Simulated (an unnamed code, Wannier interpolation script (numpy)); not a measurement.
# Gd: cost and accuracy of the Hall conductivities, part 2 of 2

Cheaper and tighter settings are run for Gd. Which results move, and what do they cost?

unnamed code; PBE with U = 6 eV on Gd, plane waves, spinors with spin–orbit coupling; Wannier interpolation.

So far. Step 5 (The state with spin–orbit coupling, the unnamed code): Against the run before, the free energy moves by 4.1 meV an atom.

**7. Sums over the zone**

Level of this step: Wannier interpolation of PBE+U plane-wave DFT on spinors with spin-orbit coupling, PAW potentials; rigid bands, intrinsic parts; majority spin along the axis (Wannier interpolation script (numpy)).

The script again builds its own model from the overlaps and sums it.

Input file berry.in:

```
seed = w
model = projections
fermi_energy = 12.31949
temperature = 300
threads = 4
electrons = 20
moments = -0.000 -0.000 6.917  -0.000 -0.000 6.917
meshes = 24 24 18  48 48 36  72 72 54
reduce_mesh = true
outer_window = 3.68 36.35
frozen_window = 3.68 15.32
subspace_iterations = 15
spread_steps = 150
start = atomic
l_leaves_out = 3 4  # p shells of the metals
broadening = 0.2
plane = -0.5 -0.5 -0.0  1 0 0  0 1 0
plane_points = 61
node_window = 0.2
node_mesh = 10
tight_binding_limit = true
bands_file = bands.tsv
path = 0 0 0  0.5 0 0  0.33333333 0.33333333 0  0 0 0  0 0 0.5  0.5 0 0.5
check_window = 1.5
```

Started as:

```sh
$ python berry.py berry.in
```

Numbers of over 12 decimals in the logs are rounded to 6 here.

Log:

```text
Wannier interpolation of Berry-phase quantities

 bands 106, functions 64, k-points 48 (4 4 3), neighbours 8
 states in the outer window: 87 to 89; frozen: 31 to 37
 subspace: Omega_I = 59.4606 A^2 after 15 iterations; least singular value of the projections 4.60e-02; spread descent 150 steps; share on the trial orbitals 0.9939
 total spread 77.7867 A^2
   n      centre (A)                     spread (A^2)
   1   -0.0918    1.4085    1.8664     1.7516
   2    0.1431    2.9198    1.3457     1.8195
   3    1.9083    1.7398    4.7644     1.7569
   4    1.6691    0.2038    4.2946     1.8526
   5   -0.3930    2.3218    0.7741     1.8001
   6    0.5303    2.4196    2.1075     1.8656
[...]
sums are averaged over 24 operations of the point group (12 with time reversal)
 Fermi level of the model for 20 electrons at 300 K: 12.3235 eV (+4 meV from the typed one)

 bands on the path within 1.5 eV of the Fermi level: miss against the run's own, r.m.s. 26.9 meV, largest 123 meV (1125 levels)
 model ready after 115 s

 anomalous Hall conductivity at the Fermi level (S/cm)
   mesh            T = 0: yz          zx          xy    |  T: yz          zx          xy       seconds   points summed
   24   24   18          0.0         0.0       735.4  |         0.0         0.0       723.1      68.7     10368
   48   48   36          0.0         0.0       584.0  |         0.0         0.0        77.6      40.6      6384
   72   72   54          0.0         0.0       531.2  |         0.0         0.0       382.8     112.4     17760
 mesh 24 24 18: spin Hall z:xy x:yz y:zx       3.2     161.0     202.6; orbital    2760.3    3259.4    3364.3; Nernst   0.000   0.000  -2.387
 mesh 48 48 36: spin Hall z:xy x:yz y:zx    -164.4     159.5     208.6; orbital    2896.0    3268.3    3120.0; Nernst   0.000   0.000   1.730
 mesh 72 72 54: spin Hall z:xy x:yz y:zx    -109.6     158.8     210.8; orbital    2866.1    3266.4    3183.3; Nernst   0.000   0.000  -0.547
 without the off-diagonal position elements, mesh 48 48 36, at T:         0.0         0.0        75.5
 largest part removed by the averaging on the shifted mesh 24 24 18 (noise of model and mesh): ahc 36, shc 21, ohc 84

 at the Fermi level, T = 300 K: states below 20.000, density of states 1.752 /eV a cell
 anomalous Nernst conductivity yz zx xy (A/(m K)):     0.000     0.000    -0.547
 plasma energies xx yy zz (eV):    3.024    3.024    3.196
 spin moment of the model (muB):    0.000    0.000   15.487
 orbital moment about the atoms (muB):   0.0000   0.0000  -0.0360
 spin Hall conductivity ((hbar/e) S/cm); rows current, columns field
   x         0.0        0.0        0.0
             0.0        0.0      158.8
             0.0     -210.8        0.0
   y         0.0        0.0     -158.8
             0.0        0.0        0.0
           210.8        0.0        0.0
   z         0.0     -109.6        0.0
           109.6        0.0        0.0
             0.0        0.0        0.0
 orbital (atom-centred) Hall conductivity ((hbar/e) S/cm); rows current, columns field
   x         0.0        0.0        0.0
             0.0        0.0     3266.4
             0.0    -3183.3        0.0
   y         0.0        0.0    -3266.4
             0.0        0.0        0.0
          3183.3        0.0        0.0
   z         0.0     2866.1        0.0
         -2866.1        0.0        0.0
             0.0        0.0        0.0
[...]
curvature map on 61 x 61 points: largest |Omega| x y z (A^2)      205.0     1045.8      352.8

 touching points of neighbouring bands within 0.2 eV: 11 found (12 s; the search isn't exhaustive)
    k (fractional)              lower band  E-EF (eV)  Chern number
  -0.3530  -0.3566   0.2513       20      -0.007       +1
   0.2181   0.4221   0.4223       20      -0.134 line or unresolved
  -0.3468  -0.4279   0.4985       21       0.092 line or unresolved
   0.3203   0.2361  -0.4995       21       0.069 line or unresolved
   0.2501   0.2929   0.4985       21       0.081 line or unresolved
   0.1315  -0.3913   0.0018       20      -0.112       -1
   0.3549   0.2194   0.4277       20      -0.131 line or unresolved
  -0.3637   0.1954   0.0179       20       0.061       +1
   0.3514   0.3276  -0.4688       20      -0.098 line or unresolved
  -0.1759  -0.1814  -0.0049       20       0.095       +1
   0.3598   0.2763   0.2039       20      -0.023       +1

 done after 406 s
```

Wall time 6.8 min (4 threads of Arm Neoverse N1, shared host); peak memory 0.72 GiB.

The model follows the run's bands within 1.5 eV of the Fermi energy to 27 meV r.m.s. and 123 meV at worst, inside the 50 and 400 meV that were set as limits.

On the meshes from coarse to fine the Hall conductivity along the spin axis at 300 K reads 723, 78 and 383 S/cm. The last step changes it by about 80 %, so the sum is not converged.

On the meshes from coarse to fine the spin Hall component z:xy at 300 K reads 3, -164 and -110 (hbar/e) S/cm. The last step changes it by about 50 %, so the sum is not converged.

**8. The state with spin–orbit coupling, the unnamed code**

The chain is run anew with the self-consistent mesh, the Wannier mesh and the top of the frozen window raised together, so their effects aren't told apart.

Starting order: parallel moments, majority spin along (0.00, 0.00, 1.00).

Input file input.yaml:

```yaml
crystal:
  lattice:
    - [3.636, 0.0, 0.0]
    - [-1.818, 3.1488683682, 0.0]
    - [0.0, 0.0, 5.7826]
  atoms:
    - { symbol: Gd, position: [0.3333333333, 0.6666666667, 0.25], spin: 7.0, spin_axis: [0.0, 0.0, 1.0] }
    - { symbol: Gd, position: [0.6666666667, 0.3333333333, 0.75], spin: 7.0, spin_axis: [0.0, 0.0, 1.0] }
kpoints:
  mp_grid: { grid: [8, 8, 5] }
  band_path:
    path:
      - [0.0, 0.0, 0.0]
      - [0.5, 0.0, 0.0]
      - [0.3333333333, 0.3333333333, 0.0]
      - [0.0, 0.0, 0.0]
      - [0.0, 0.0, 0.5]
      - [0.5, 0.0, 0.5]
    npoints: 15
scf:
  occupations: { method: fermi_dirac, width: 0.05 }
  n_extra_bands: 46
  max_iter: 120
hamiltonian:
  xc: pbe
  hubbard: { sites: [{ species: Gd, l: f, u_eff: 6.0 }] }
magnetization:
  noncollinear: true
  spin_orbit: true
output:
  write_bands: true
  eigenvalues: true
checkpoint:
  write: ck
```

Started as:

```sh
$ dft run input.yaml --threads 4 --pin off --max-ram 8192MiB --backend cpu --events-out ev --progress --plain --runs-dir out
```

Log:

```text
[...]
Crystal: 2 atoms, lattice volume = 66.207 Å³
Basis set: ecut = 420 eV, 1291 PW (Γ)
Bands: 82, of which v1, the nominal top of the filled ones, is band 36 counted from 1 (35 counted from 0)
Symmetry: 12 space group operations + 12 with time reversal
[...]
k-points: 30 of 320 (time reversal used)
Projection manifold: j_resolved (fully-relativistic pseudo-atomic orbitals)
[...]
k-point 1: bands = [... 32 lower, 9.6073, 10.7038, 12.8450, 13.2675, 13.3915, 13.4526, 13.7676, 13.7830, ... 42 higher]
  k-point 2: bands = [... 32 lower, 9.1736, 10.1116, 12.5365, 12.8603, 13.2363, 13.3994, 13.4405, 13.5262, ... 42 higher]
  k-point 29: bands = [... 32 lower, 11.6784, 11.6947, 11.8901, 11.9597, 12.2954, 12.4927, 12.6607, 12.7694, ... 42 higher]
Occupation matrices written to <dir>
[key lines of the parts left out:]
SCF converged after 22 iterations
Magnetization: |M| = 15.4684 μB,  M = (+0.0000, +0.0000, +15.4684) μB
Free energy (F): -18684.541751 eV
Fermi energy:    12.305938 eV
```

Wall time 86 s (4 threads); peak memory 1.1 GiB; 5.6 min of CPU time.

Numbers from this step:

- Fermi energy: 12.31 eV
- magnetization: 15.47 μB

The run ends ferromagnetic, in the typed pattern.

Against the run before, the free energy moves by 5.5 meV an atom.

**9. The Wannier set**

The Wannier step is made anew for this run.

Trial orbitals: Gd 6s, Gd 6p, Gd 5d and Gd 4f (64 spinor functions). The windows are counted from the Fermi energy of the run before: outer to 24.1 eV above it, frozen to 4.0 eV.

Input file input.yaml:

```yaml
crystal:
  lattice:
    - [3.636, 0.0, 0.0]
    - [-1.818, 3.1488683682, 0.0]
    - [0.0, 0.0, 5.7826]
  atoms:
    - { symbol: Gd, position: [0.3333333333, 0.6666666667, 0.25], spin: 7.0, spin_axis: [0.0, 0.0, 1.0] }
    - { symbol: Gd, position: [0.6666666667, 0.3333333333, 0.75], spin: 7.0, spin_axis: [0.0, 0.0, 1.0] }
  symmetry: { detect: false, analysis: as_solved }
kpoints:
  mp_grid: { grid: [8, 8, 5] }
scf:
  occupations: { method: fermi_dirac, width: 0.05 }
  n_extra_bands: 46
  max_iter: 120
hamiltonian:
  xc: pbe
  hubbard: { sites: [{ species: Gd, l: f, u_eff: 6.0 }] }
magnetization:
  noncollinear: true
  spin_orbit: true
checkpoint:
  read: ck
output:
  wannier:
    kmesh: [5, 5, 3]
    projections:
      - { species: Gd, l: s, shell: 6 }
      - { species: Gd, l: p, shell: 6 }
      - { species: Gd, l: d, shell: 5 }
      - { species: Gd, l: f, shell: 4 }
    seedname: w
    disentanglement:
      window: [3.68, 36.44]
      frozen_window: [3.68, 16.31]
      conv_tol: 1.0e-07
      mix: 0.5
    minimise: true
    conv_tol: 1.0e-05
    max_iter: 1500
    write_tb: true
    ahc: { kmesh: [15, 15, 9], sigma_tolerance_s_per_cm: 25.0 }
```

Log:

```text
[...]
Crystal: 2 atoms, lattice volume = 66.207 Å³
Basis set: ecut = 420 eV, 1291 PW (Γ)
Bands: 82, of which v1, the nominal top of the filled ones, is band 36 counted from 1 (35 counted from 0)
Symmetry: 1 space group operations
k-points: 320
Projection manifold: j_resolved (fully-relativistic pseudo-atomic orbitals)
[...]
k-point 1: bands = [... 32 lower, 9.6073, 10.7038, 12.8451, 13.2675, 13.3915, 13.4526, 13.7675, 13.7830, ... 42 higher]
  k-point 2: bands = [... 32 lower, 9.1736, 10.1116, 12.5365, 12.8603, 13.2363, 13.3994, 13.4405, 13.5262, ... 42 higher]
  k-point 319: bands = [... 32 lower, 10.5435, 11.6348, 11.7933, 12.3185, 12.7243, 13.2211, 13.2668, 13.5383, ... 42 higher]
Occupation matrices written to <dir>
[...]
[key lines of the parts left out:]
SCF converged after 4 iterations
Magnetization: |M| = 15.4684 μB,  M = (+0.0000, +0.0000, +15.4684) μB
Free energy (F): -18684.541751 eV
Fermi energy:    12.305933 eV
```

Wall time 9.6 min (4 threads); peak memory 3.9 GiB; 37 min of CPU time.

This step gave:

```
gauge-invariant spread                         : 61.67 Å²
total spread                                   : 80.42 Å²
line searches of the spread                    : 106
subspace iterations                            : 813
mean miss of frozen states between mesh points : 9.42e-4 eV
```

The run warns that some states missed the solver's threshold; the test on the path below shows whether that reached the model.

**10. Sums over the zone**

The script again builds its own model from the overlaps and sums it.

Changes to berry.in since step 7:

```diff
@@ -2,3 +2,3 @@
 model = projections
-fermi_energy = 12.31949
+fermi_energy = 12.30594
 temperature = 300
@@ -6,7 +6,7 @@
 electrons = 20
-moments = -0.000 -0.000 6.917  -0.000 -0.000 6.917
-meshes = 24 24 18  48 48 36  72 72 54
+moments = -0.000 0.000 6.902  0.000 0.000 6.902
+meshes = 25 25 15  50 50 30  75 75 45
 reduce_mesh = true
-outer_window = 3.68 36.35
-frozen_window = 3.68 15.32
+outer_window = 3.68 35.91
+frozen_window = 3.68 16.31
 subspace_iterations = 15
```

Started as:

```sh
$ python berry.py berry.in
```

Log:

```text
Wannier interpolation of Berry-phase quantities

 bands 105, functions 64, k-points 75 (5 5 3), neighbours 8
 states in the outer window: 84 to 88; frozen: 42 to 48
 subspace: Omega_I = 62.5441 A^2 after 15 iterations; least singular value of the projections 4.60e-02; spread descent 150 steps; share on the trial orbitals 0.9947
 total spread 81.2204 A^2
   n      centre (A)                     spread (A^2)
   1    0.0784    1.3982    1.0256     1.8256
   2    0.1368    2.8958    1.5481     1.8968
   3    1.7404    1.7549    3.9138     1.8356
   4    1.6740    0.2473    4.4347     1.9011
   5    0.4447    2.3684    2.0773     1.8558
   6   -0.6395    2.4769    0.8101     2.0249
[...]
sums are averaged over 24 operations of the point group (12 with time reversal)
 Fermi level of the model for 20 electrons at 300 K: 12.3187 eV (+13 meV from the typed one)

 bands on the path within 1.5 eV of the Fermi level: miss against the run's own, r.m.s. 22.8 meV, largest 175 meV (1121 levels)
 model ready after 162 s

 anomalous Hall conductivity at the Fermi level (S/cm)
   mesh            T = 0: yz          zx          xy    |  T: yz          zx          xy       seconds   points summed
   25   25   15          0.0         0.0      1305.4  |         0.0         0.0      1120.5      52.6      9375
   50   50   30          0.0         0.0      1267.5  |         0.0         0.0      1134.2      35.0      6300
   75   75   45          0.0         0.0      1107.4  |         0.0         0.0      1236.4      89.8     16200
 mesh 25 25 15: spin Hall z:xy x:yz y:zx     202.7     166.3     202.0; orbital    2713.5    3269.6    3513.7; Nernst   0.000   0.000  -4.448
 mesh 50 50 30: spin Hall z:xy x:yz y:zx     218.4     160.9     201.0; orbital    2721.3    3270.6    3518.2; Nernst   0.000   0.000  -4.654
 mesh 75 75 45: spin Hall z:xy x:yz y:zx     214.1     161.7     205.0; orbital    2727.3    3271.4    3517.1; Nernst   0.000   0.000  -4.793
 without the off-diagonal position elements, mesh 50 50 30, at T:         0.0         0.0      1134.4
 largest part removed by the averaging on the shifted mesh 25 25 15 (noise of model and mesh): ahc 4, shc 85, ohc 48

 at the Fermi level, T = 300 K: states below 20.000, density of states 1.703 /eV a cell
 anomalous Nernst conductivity yz zx xy (A/(m K)):     0.000     0.000    -4.793
 plasma energies xx yy zz (eV):    3.010    3.010    3.204
 spin moment of the model (muB):    0.000    0.000   15.489
 orbital moment about the atoms (muB):   0.0000   0.0000  -0.0350
 spin Hall conductivity ((hbar/e) S/cm); rows current, columns field
   x         0.0        0.0        0.0
             0.0        0.0      161.7
             0.0     -205.0        0.0
   y         0.0        0.0     -161.7
             0.0        0.0        0.0
           205.0        0.0        0.0
   z         0.0      214.1        0.0
          -214.1        0.0        0.0
             0.0        0.0        0.0
 orbital (atom-centred) Hall conductivity ((hbar/e) S/cm); rows current, columns field
   x         0.0        0.0        0.0
             0.0        0.0     3271.4
             0.0    -3517.1        0.0
   y         0.0        0.0    -3271.4
             0.0        0.0        0.0
          3517.1        0.0        0.0
   z         0.0     2727.3        0.0
         -2727.3        0.0        0.0
             0.0        0.0        0.0
[...]
curvature map on 61 x 61 points: largest |Omega| x y z (A^2)     3003.9     4313.6      115.8

 touching points of neighbouring bands within 0.2 eV: 7 found (8 s; the search isn't exhaustive)
    k (fractional)              lower band  E-EF (eV)  Chern number
   0.3307   0.3280   0.2906       22       0.149       +1
   0.3919   0.2113   0.4248       20      -0.123       -1
  -0.0370  -0.1300  -0.4992       19      -0.059 line or unresolved
   0.2107   0.3840   0.4244       20      -0.121 line or unresolved
   0.0107   0.1649   0.4999       19      -0.125 line or unresolved
   0.3350   0.3353   0.4901       21      -0.063       +1
   0.3381   0.3263  -0.4655       20      -0.070       +1

 done after 404 s
```

Wall time 6.7 min (4 threads); peak memory 0.89 GiB; 18 min of CPU time.

The model follows the run's bands within 1.5 eV of the Fermi energy to 23 meV r.m.s. and 175 meV at worst, inside the 50 and 400 meV that were set as limits.

On the meshes from coarse to fine the Hall conductivity along the spin axis at 300 K reads 1121, 1134 and 1236 S/cm. The last step changes it by about 8 %.

On the meshes from coarse to fine the spin Hall component z:xy at 300 K reads 203, 218 and 214 (hbar/e) S/cm. The last step changes it by about 2 %, so at the Fermi energy the sum has settled for this model.

**11. The runs together**

```tsv
run	Hall conductivity along the spin axis (S/cm)	spin Hall conductivity ((hbar/e) S/cm)	miss along the path near the Fermi energy, r.m.s. (eV)	core-minutes
420 eV, SCF 5×5×3, Wannier 4×4×3	394	-120	0.0260	48
420 eV, SCF 7×7×4, Wannier 4×4×3	383	-110	0.0269	61
420 eV, SCF 8×8×5, Wannier 5×5×3	1236	214	0.0228	71
```

The runs together. Table of anomalous Hall conductivity by shift of the Fermi energy, zero at the neutral filling:

```tsv
shift of the Fermi energy (eV)	420 eV, SCF 5×5×3, Wannier 4×4×3 (S/cm)	420 eV, SCF 7×7×4, Wannier 4×4×3 (S/cm)	420 eV, SCF 8×8×5, Wannier 5×5×3 (S/cm)
-1.50	-284	-336	-261
-1.40	-344	-549	-361
-1.35	-381	-559	-483
-1.25	-336	-369	-442
-1.20	-270	-300	-403
-1.10	-82	-171	-222
-1.00	110	-1.4	-94.6
-0.95	98.3	36.3	32.1
-0.85	19.6	-44.5	56
-0.75	115	124	134
-0.70	200	186	189
-0.60	290	355	479
-0.55	559	713	745
-0.45	323	401	375
-0.35	327	336	418
-0.30	432	409	552
-0.20	353	385	530
-0.10	426	469	608
-0.05	443	450	845
0.00	394	383	1236
0.05	558	562	1433
0.10	873	851	1363
0.20	1165	1153	1357
0.30	934	906	1171
0.35	725	669	917
0.45	508	484	528
0.55	658	654	548
0.60	603	619	485
0.70	474	570	393
0.75	488	691	357
0.85	320	395	312
0.95	741	820	840
1.00	947	1052	1072
1.10	1058	1069	1138
1.20	456	497	816
1.25	217	254	481
1.35	337	367	321
1.40	356	341	163
1.50	708	716	725
```

**12. Summary of results**

```json
{
 "Hall conductivity along the spin axis, 420 eV, SCF 5×5×3, Wannier 4×4×3": "394 S/cm, in doubt",
 "Hall conductivity along the spin axis, 420 eV, SCF 7×7×4, Wannier 4×4×3": "383 S/cm, in doubt",
 "Hall conductivity along the spin axis, 420 eV, SCF 8×8×5, Wannier 5×5×3": "1236 S/cm"
}
```

What this shows: From the first to the last of the runs compared the Hall conductivity along the spin axis goes from 394 to 1236 S/cm, at 1.5 times the cost; the last two still differ by 853, so even the tightest is not shown to be converged. In doubt for 420 eV, SCF 5×5×3, Wannier 4×4×3: the Hall value (not converged in the mesh) and the spin Hall value (not converged in the mesh). In doubt for 420 eV, SCF 7×7×4, Wannier 4×4×3: the Hall value (not converged in the mesh) and the spin Hall value (not converged in the mesh). The key l_leaves_out is set in some of the runs alone, so the orbital Hall values in their logs rest on different operators. The spin Hall value goes -120? → -110? → 214 (? marks a value in doubt). The net moment goes 15.54 → 15.57 → 15.47 μB, and the miss along the path 26 → 27 → 23 meV. Only the intrinsic part is computed; wherever there are carriers, scattering adds side-jump and skew parts of either sign. The typed magnetic state was kept; it was not shown to be the lowest, and a real sample may order otherwise.

[Logs and program files are shortened in this print: banners, set-up blocks, solver, clock and traceback lines can be left out without a mark of their own.]

[Logs are printed without paths, hosts, clocks, repeated set-up lines and the standing remarks that a program may print on its own settings, such as how far it seeks lower states.]

[Hosts, paths, dates, database ids (printed as entryN), source tags and the programs' standing remarks are cut or masked in the printed files.]

[Where a cell is said to come from a database of computed structures, the database is the Materials Project.]

[Lattice constants of own cells that a recipe calls measured were typed without a cited source.]
